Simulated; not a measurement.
# InF3 (R-3c): how G0W0 depends on its starting point, part 2 of 2

One-shot GW is not self-consistent; how far does the start matter for InF3 (R-3c)?

G0W0 on several functionals, plane waves, PAW. Known limits of the many-body steps: not at the basis limit; no spin-orbit coupling.

So far. Step 2 (G0W0 on LDA): The gap on the mesh goes from 4.24 eV to 7.65 eV, a correction of +3.41 eV, though a band edge has moved to another state.

In doubt: masses and optical values from hybrid runs of this build are listed as unsure (steps 3, 4), which bears on the screening that GW takes from such a start.

## (3) G0W0 on HSE06

One-shot GW remembers its start. Another functional's orbitals and levels show by how much.

This step: G0W0 on HSE06, plane waves, PAW.

File input.yaml:

```yaml
crystal:
  lattice:
    - [2.70515, 1.5618190807, 4.7925]
    - [-2.70515, 1.5618190807, 4.7925]
    - [0.0, -3.1236381614, 4.7925]
  atoms:
    - { symbol: In, position: [0.0, 0.0, 0.0] }
    - { symbol: In, position: [0.5, 0.5, 0.5] }
    - { symbol: F, position: [0.8584, 0.6416, 0.25] }
    - { symbol: F, position: [0.25, 0.8584, 0.6416] }
    - { symbol: F, position: [0.6416, 0.25, 0.8584] }
    - { symbol: F, position: [0.1416, 0.3584, 0.75] }
    - { symbol: F, position: [0.75, 0.1416, 0.3584] }
    - { symbol: F, position: [0.3584, 0.75, 0.1416] }
kpoints:
  mp_grid: { grid: [4, 4, 4] }
hamiltonian:
  xc: hse06
  pseudopotentials: { kind: paw, source: dft }
scf:
  occupations: { method: fixed }
gw:
  n_empty_bands: 722
  ecut_chi: 190.0
  qp_bands: [v2, c2]
  qp_kpoints: band_edges
  screening: { model: contour_deformation }
```

Command:

```
$ dft run input.yaml --threads 4 --pin off --max-ram 138240MiB --backend cuda --events-out ev --progress --plain --runs-dir out --devices 1 --max-vram 26GiB
```

Numbers of over 12 decimals in the logs are rounded to 6 here.

What it wrote:

```text
GPUs: using 1 of 1 available (devices: 1).
[...]
davidson cushion auto → on  (no smearing: the cushion is to keep the highest requested band from converging to the state above it; pin scf.eigensolver.cushion to override)
[...]
GPU FFT provider: cuFFT
GPU libraries: cuBLAS 13.8.2, cuFFT 12.4.0, cuSOLVER 12.3.4
Crystal: 8 atoms, lattice volume = 121.489 Å³
Basis set: ecut = 1050 eV, 9403 PW (Γ)
Bands: 51, of which v1, the nominal top of the filled ones, is band 42 counted from 1 (41 counted from 0)
Symmetry: 12 space group operations
[...]
k-points: 13 of 64
[...]
GPU buffer pool allocated for 262144 grid points (all kernels)
[...]
SCF iter   1: F=—  HF=-22797.989133 eV  |F-HF|=—  |Δ(HF+E_count)|=         —  Δρ=1.84e-1  dr2=2.91e1  ethr=1.00e-1  ⟨swp⟩=5.5  Hψ=2042  notcnv=0
[...]
SCF iter   5: F=-22787.795166 eV  HF=-22787.795091 eV  |F-HF|=7.47e-5  |Δ(HF+E_count)|=   8.47e-3  Δρ=3.71e-4  dr2=1.14e-4  ethr=5.82e-5  ⟨swp⟩=3.0  Hψ=1586  notcnv=0
SCF 1 stopped early in 5 iterations: F = -22787.795166 eV  dr2 = 1.14e-4
[...]
GPU FFT provider: cuFFT
GPU libraries: cuBLAS 13.8.2, cuFFT 12.4.0, cuSOLVER 12.3.4
[...]
GPU buffer pool allocated for 262144 grid points (all kernels)
[...]
Free energy (F): -22794.870113 eV
Frozen-core exchange: fock
[...]
Internal energy: -22794.870113 eV  (E = F + TS)
E sigma→0 (E₀):  -22794.870113 eV
Fermi energy:    0.361667 eV
[...]
--- Band table (eV; the first three rows and the last of 13) ---
  k-point 0: bands = [... 38 lower, 0.0230, 0.0230, 0.3532, 0.3532, 6.9445, 13.4145, 13.6600, 14.2537]
  k-point 1: bands = [... 38 lower, -0.0568, -0.0091, 0.0656, 0.1222, 7.8020, 11.8917, 13.6701, 14.2166]
  k-point 2: bands = [... 38 lower, -0.1788, -0.1788, -0.0558, -0.0558, 9.7296, 9.7296, 13.8720, 13.8720]
  k-point 12: bands = [... 38 lower, -0.0968, -0.0968, -0.0968, -0.0968, 9.6174, 9.6174, 14.4296, 14.4296]
  guard bands above this table: 5 of the run's 51 bands. The solve was not asked for them (output.publish_guard_bands: true or output.eigenvalues: true publishes all)
[...]
0    41      0.3532   -33.7030     4.0737   -28.5014  0.8302    -0.7831    -0.7747  root
     0    42      0.3532   -33.7030     4.0737   -28.5014  0.8302    -0.7831    -0.7747  root
     0    43      6.9445    -9.9904    -3.2776   -14.3379  0.8917     8.0182     8.0143  root
     0    44     13.4145   -14.2911    -4.2462   -20.2330  0.8463    15.1337    15.1102  root
     1    41      0.0656   -33.0319     4.2587   -27.5859  0.8262    -1.1318    -1.1217  root
     1    42      0.1222   -33.1773     4.2303   -27.7708  0.8268    -1.0637    -1.0539  root
     1    43      7.8020   -10.7995    -3.2735   -15.2309  0.8866     8.9648     8.9599  root
     1    44     11.8917   -12.0790    -3.8313   -17.3711  0.8670    13.3650    13.3526  root
[...]
12    41     -0.0968   -32.1733     4.7721   -26.1127  0.8168    -1.3989    -1.3853  root
    12    42     -0.0968   -32.1733     4.7721   -26.1127  0.8168    -1.3989    -1.3853  root
    12    43      9.6174   -11.3409    -3.3750   -16.0044  0.8790    10.9132    10.9060  root
    12    44      9.6174   -11.3409    -3.3750   -16.0044  0.8790    10.9132    10.9060  root
```

The job ended after 4 min (1 × NVIDIA H100 80GB HBM3 (shared by 3 runs) with 4 threads of AMD EPYC 7R13 (Zen 3), shared host; peak memory 5.2 GiB).

This step gave:

```yaml
bands_summed: 764
rpa_eps_infinity_on_this_mesh_eigenvalues: 1.913, 1.913, 1.940
plane_waves_in_the_screening_matrix: 713
q_points_in_the_mesh: 64
g0w0_gap_on_the_mesh: 8.784 eV
k_of_the_valence_top: 0, -0.5, -0.5
k_of_the_conduction_bottom: 0, 0, 0
starting_gap_on_the_mesh: 6.583 eV
z_at_the_valence_top: 0.8297
z_at_the_conduction_bottom: 0.8917
least_direct_g0w0_gap_on_the_computed_points: 8.789 eV
```

Against the run with 4×4×4 mesh, 722 empty bands, screening to 190 eV, hard PAW files on LDA, the gap moves by +1.13 eV, while the start moved by +2.35 eV.

## (4) G0W0 on PBE0

This step: G0W0 on PBE0, plane waves, PAW.

Changes to input.yaml since step 3:

```diff
@@ -17,3 +17,3 @@
 hamiltonian:
-  xc: hse06
+  xc: pbe0
   pseudopotentials: { kind: paw, source: dft }
```

What it wrote:

```text
GPUs: using 1 of 1 available (devices: 1).
[...]
GPU FFT provider: cuFFT
GPU libraries: cuBLAS 13.8.2, cuFFT 12.4.0, cuSOLVER 12.3.4
Crystal: 8 atoms, lattice volume = 121.489 Å³
Basis set: ecut = 1050 eV, 9403 PW (Γ)
Bands: 51, of which v1, the nominal top of the filled ones, is band 42 counted from 1 (41 counted from 0)
Symmetry: 12 space group operations
[...]
k-points: 13 of 64
[...]
1    43      8.1631   -10.7863    -3.1966   -14.8565  0.8924     9.0391     9.0366  root
     1    44     12.2704   -12.0588    -3.7220   -16.9653  0.8743    13.4616    13.4549  root
[...]
12    41     -0.5094   -32.1782     4.6069   -26.5347  0.8258    -1.5536    -1.5460  root
    12    42     -0.5094   -32.1782     4.6069   -26.5347  0.8258    -1.5536    -1.5460  root
    12    43      9.9891   -11.3277    -3.2865   -15.6162  0.8853    10.9950    10.9912  root
    12    44      9.9891   -11.3277    -3.2865   -15.6162  0.8853    10.9950    10.9912  root
[key lines of the parts left out:]
Free energy (F): -22794.134385 eV
Fermi energy:    -0.044316 eV
```

Elapsed: 3.8 min, on 1 × NVIDIA H100 80GB HBM3 (shared by 3 runs) with 4 threads; peak memory 5.1 GiB.

Numbers from this step:

```yaml
bands_summed: 764
rpa_eps_infinity_on_this_mesh_eigenvalues: 1.873, 1.873, 1.897
plane_waves_in_the_screening_matrix: 713
g0w0_gap_on_the_mesh: 8.996 eV
k_of_the_valence_top: 0, -0.5, -0.5
k_of_the_conduction_bottom: 0, 0, 0
starting_gap_on_the_mesh: 7.342 eV
least_direct_g0w0_gap_on_the_computed_points: 9.001 eV
```

Against the run with 4×4×4 mesh, 722 empty bands, screening to 190 eV, hard PAW files on HSE06, the gap moves by +0.21 eV, while the start moved by +0.76 eV.

## (5) Side by side

All on the 4×4×4 mesh with 722 empty bands and screening to 190 eV. Times are wall times on 1 × NVIDIA H100 80GB HBM3 (shared by 3 runs) with 4 threads of AMD EPYC 7R13 (Zen 3), shared host, good to a factor of about two.

| start | starting gap (eV) | shift (eV) | G0W0 gap (eV) | RPA ε∞ (harmonic mean) | Z (valence, conduction) | time |
| --- | --- | --- | --- | --- | --- | --- |
| LDA | 4.24 | +3.41 | 7.65 | 2.28 | 0.79, 0.86 | 2.1 min |
| HSE06 | 6.58 | +2.20 | 8.78 | 1.92 | 0.83, 0.89 | 4 min |
| PBE0 | 7.34 | +1.65 | 9.00 | 1.88 | 0.84, 0.90 | 3.8 min |

How the two edges are built up, in eV (the quasiparticle level is the starting level plus Σx plus Σc less Vxc):

| run | edge | start | Σx | Σc | Vxc | Z | QP |
| --- | --- | --- | --- | --- | --- | --- | --- |
| LDA | valence top | 1.42 | -33.57 | 4.79 | -27.00 | 0.79 | -0.36 |
| LDA | conduction bottom | 5.68 | -11.28 | -3.44 | -16.33 | 0.86 | 7.29 |
| HSE06 | valence top | 0.36 | -33.66 | 4.10 | -28.43 | 0.83 | -0.77 |
| HSE06 | conduction bottom | 6.94 | -9.99 | -3.28 | -14.34 | 0.89 | 8.01 |
| PBE0 | valence top | -0.04 | -33.67 | 3.97 | -28.84 | 0.84 | -0.91 |
| PBE0 | conduction bottom | 7.30 | -9.98 | -3.20 | -13.98 | 0.90 | 8.09 |

For a hybrid start, Vxc holds its share of exact exchange. Where G0W0 reorders the edges (LDA), the two states listed lie further apart at the start than the starting gap.

## (6) What came out

```yaml
g0w0_lda: 7.65 eV (start 4.24 eV)
g0w0_hse06: 8.78 eV (start 6.58 eV)
g0w0_pbe0: 9.00 eV (start 7.34 eV)
known_limits: not at the basis limit; no spin-orbit coupling
```

In words: The starting gaps span 3.11 eV and the G0W0 gaps 1.35 eV. Between LDA and PBE0, 1.35 eV of the 3.11 eV survives, 43 %. PBE0 screens less than LDA (ε∞ 1.88 against 2.28). Of the 1.35 eV by which its G0W0 gap is higher, the correlation part gives +1.06 eV, and exchange with the one-particle terms, which follow the orbitals, +0.28 eV. The smallest correction, +1.65 eV, is on PBE0, the start nearest to reproducing itself. Bands and cutoff are finite, so the gap is not at the basis limit. The miss can reach some tenths of an eV and take either sign; the mesh is an error of its own. The many-body steps are scalar-relativistic: spin-orbit coupling is not in them.

[Paths, hosts, dates, memory and timing lines, banners, echoed tables and standing remarks are left out of the program output.]

[Logs are printed without paths, hosts, clocks, repeated set-up lines and the standing remarks that a program may print on its own settings, such as how far it seeks lower states.]

[Runs of the session that timed out or met a known fault of the program may be left out.]

[Cells called generated may have been cut or substituted from an entry of the Crystallography Open Database or the Materials Project.]

[Hosts, paths, dates, database ids (printed as entryN), source tags and the programs' standing remarks are cut or masked in the printed files.]
